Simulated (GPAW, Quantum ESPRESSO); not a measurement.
The Pd L₃ edge of atom 1 in LiPd (P-6m2), with 6 Li at 2.61 Å and 6 Pd at 2.77 Å (anticuboctahedral, as in hcp, site symmetry -6m2), was computed in 2 ways: excited-electron core hole (neutral cell) and no core hole. Program and functional: GPAW, LDA, Gaussian full width 2.25 eV up to 4 eV, rising linearly to 3.5 eV at 25 eV; cells of 2 and 16 atoms (the run without a hole in the smaller).

Each run is counted from its own lowest empty level or Fermi level and scaled to a mean of 1 over its first 20 eV.

```
E (eV)  run 1  run 2
  -2.0   0.03   0.02
  -1.0   0.24   0.16
   0.0   0.84   0.54
   1.0   1.41   0.89
   2.0   1.40   0.93
   3.0   1.12   0.86
   4.0   0.89   0.74
   5.0   0.69   0.65
   6.0   0.76   0.86
   7.0   1.03   1.15
   8.0   1.10   1.18
   9.0   1.01   1.11
  10.0   1.00   1.18
  11.0   1.15   1.36
  12.0   1.24   1.37
  13.0   1.13   1.18
  14.0   0.99   1.04
  15.0   0.92   1.01
  16.0   0.90   1.01
  17.0   0.87   0.98
  18.0   0.80   0.91
  19.0   0.72   0.83
  20.0   0.67   0.81
  21.0   0.68   0.83
  22.0   0.69   0.84
  23.0   0.69   0.84
  24.0   0.71   0.90
  25.0   0.78   1.01
  26.0   0.87   1.11
  27.0   0.93   1.16
  28.0   0.95   1.14
  29.0   0.94   1.11
  30.0   0.93   1.13
  31.0   0.97   1.21
  32.0   1.02   1.27
```

Q: Which run is which?

Run 1: no core hole (area from −2 to 6 eV 7.0, main maxima 1.4 eV (1.48), 7.8 eV (1.11), 12.0 eV (1.24) and 28.0 eV (0.95)). Run 2: excited-electron core hole (neutral cell) (area from −2 to 6 eV 5.2, main maxima 1.6 eV (0.95), 7.6 eV (1.20), 11.6 eV (1.40) and 27.2 eV (1.16)). With each curve scaled to its own mean, the area from −2 to 6 eV with the hole is 5.2 against 7.0, and the centre of weight from −1 to 20 eV moves by +0.9 eV (first and strongest maxima below 20 eV: 1.4 eV (1.48), 7.8 eV (1.11) and 12.0 eV (1.24) without the hole, 1.6 eV (0.95), 7.6 eV (1.20) and 11.6 eV (1.40) with it): the near-edge weight falls against the higher-lying part.

Wall times of the underlying runs (GPAW, LDA, LiPd, cutoff 500 eV), all on 4 MPI ranks of Arm Neoverse V2, shared host:

| run | atoms | k-mesh | spectrum's k-mesh | empty bands | core hole | wall time |
| --- | --- | --- | --- | --- | --- | --- |
| SCF | 2 | 10×10×6 | – | – | – | 6.3 s |
| core-level spectrum | 2 | 14×14×8 | 13×13×8 | 25 | – | 28 s |
| core-level spectrum | 16 | 5×5×5 | 6×6×6 | 173 | XCH | 15 min |

[Banner, clock and machine lines of the logs are left out without a mark of their own.]

[Logs are printed without paths, hosts, clocks, repeated set-up lines and the standing remarks that a program may print on its own settings, such as how far it seeks lower states.]

[Hosts, paths, dates, database ids (printed as entryN), source tags and the programs' standing remarks are cut or masked in the printed files.]

[Lists of maxima count a maximum above −3 eV only where it reaches 4 % of the highest in the window and stands out from its surroundings by 2 % of it (1.5 % where it reaches 55 %); shoulders and weaker maxima are passed over, and of the rest the first, up to two pre-edge ones and the few strongest are named.]

[This study's Quantum ESPRESSO runs used version 7.5.]
